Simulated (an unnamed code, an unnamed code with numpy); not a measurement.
## GaN: electron conductivity mass against V/V0, fitted and tested on a withheld row

The database entry behind the starting cell differs from later determinations by our own check (about 0.3 % short, ideal inner coordinate), so it need not match the best structure at ambient conditions.

System: GaN, 2 Ga and 2 N in the cell, space group P6_3mc. Cell as run: a = 3.183, b = 3.183, c = 5.184 Å, angles 90.0, 90.0, 120.0°, 4 atoms. From the study “GaN: band edges against volume”.

Method: DFT r2SCAN, scalar-relativistic, plane waves, PAW; PAW set soft_1 (unnamed code). Settings shared by all rows: cutoff 600 eV, 9×9×4 k-mesh. A parabola through the 5 volumes nearest rest with the conduction minimum at Γ gives dE_g/dlnV = -6.98 eV at V/V0 = 1, and the pressures give a bulk modulus of 197 GPa there, so the gap moves by 35 meV/GPa. Semilocal functionals usually give gaps that are too small, and light masses that are too light along with them. Spin–orbit coupling is left out, which can shift and split bands of the heavier elements.

Computed values, one withheld:

| V/V0 | electron conductivity mass (m_e) |
| --- | --- |
| 0.88 | 0.236 |
| 0.91 | 0.222 |
| 0.94 | 0.208 |
| 0.96 | ? |
| 0.98 | 0.191 |
| 1 | 0.182 |
| 1.02 | 0.173 |
| 1.04 | 0.164 |
| 1.06 | 0.156 |

Choose a law, fit it, and give the withheld electron conductivity mass (V/V0 = 0.96).

**Law.** The mass of a Γ valley follows the gap, which moves smoothly with u = ln(V/V0), so a parabola in u serves. In symbols, m* = c0 + c1 u + c2 u², with electron conductivity mass in m_e.

**Fit.** Least squares on 8 rows gives c0 = 0.18177, c1 = -0.43821 and c2 = -0.11722.

| V/V0 | computed | fit | computed − fit |
| --- | --- | --- | --- |
| 0.88 | 0.236 | 0.2359 | 0.0001 |
| 0.91 | 0.222 | 0.2221 | -0.0001 |
| 0.94 | 0.208 | 0.2084 | -0.0004 |
| 0.98 | 0.191 | 0.1906 | 0.0004 |
| 1 | 0.182 | 0.1818 | 0.0002 |
| 1.02 | 0.173 | 0.1730 | 0.0000 |
| 1.04 | 0.164 | 0.1644 | -0.0004 |
| 1.06 | 0.156 | 0.1558 | 0.0002 |

At V0 the mass is 0.182 mₑ and changes by -2.4 % for each per cent of volume.

**Prediction.** At V/V0 = 0.96 the law predicts 0.1995 m_e. The computed value is 0.199 m_e, within one unit of its last digit of the prediction. The row lies between fitted rows, so this is an interpolation. The miss is of the size of the rounding of the printed values.

Measured cost of this study's runs, whether or not they are used above (unnamed code, r2SCAN, GaN, 4 atoms, cutoff 600 eV), all on 4 threads of Intel Xeon at 2.50GHz (Skylake/Cascade Lake), shared host:

| run | k-mesh | dense mesh | runs | wall time |
| --- | --- | --- | --- | --- |
| SCF | 6×6×4 | – | 1 | 7.2 s |
| cell relaxation | 9×9×4 | – | 11 | 23 to 53 s each |
| SCF, dense-mesh levels and bands, from a saved state | 9×9×4 | 18×18×8 | 9 | 21 to 30 s each |
| SCF and states at listed k-points, from a saved state | 9×9×4 | – | 9 | 14 to 17 s each |

Each time is that of one step. Some steps read the files of earlier runs, which need not all be listed here.

[Hosts, paths, dates, database ids (printed as entryN), source tags and the programs' standing remarks are cut or masked in the printed files.]
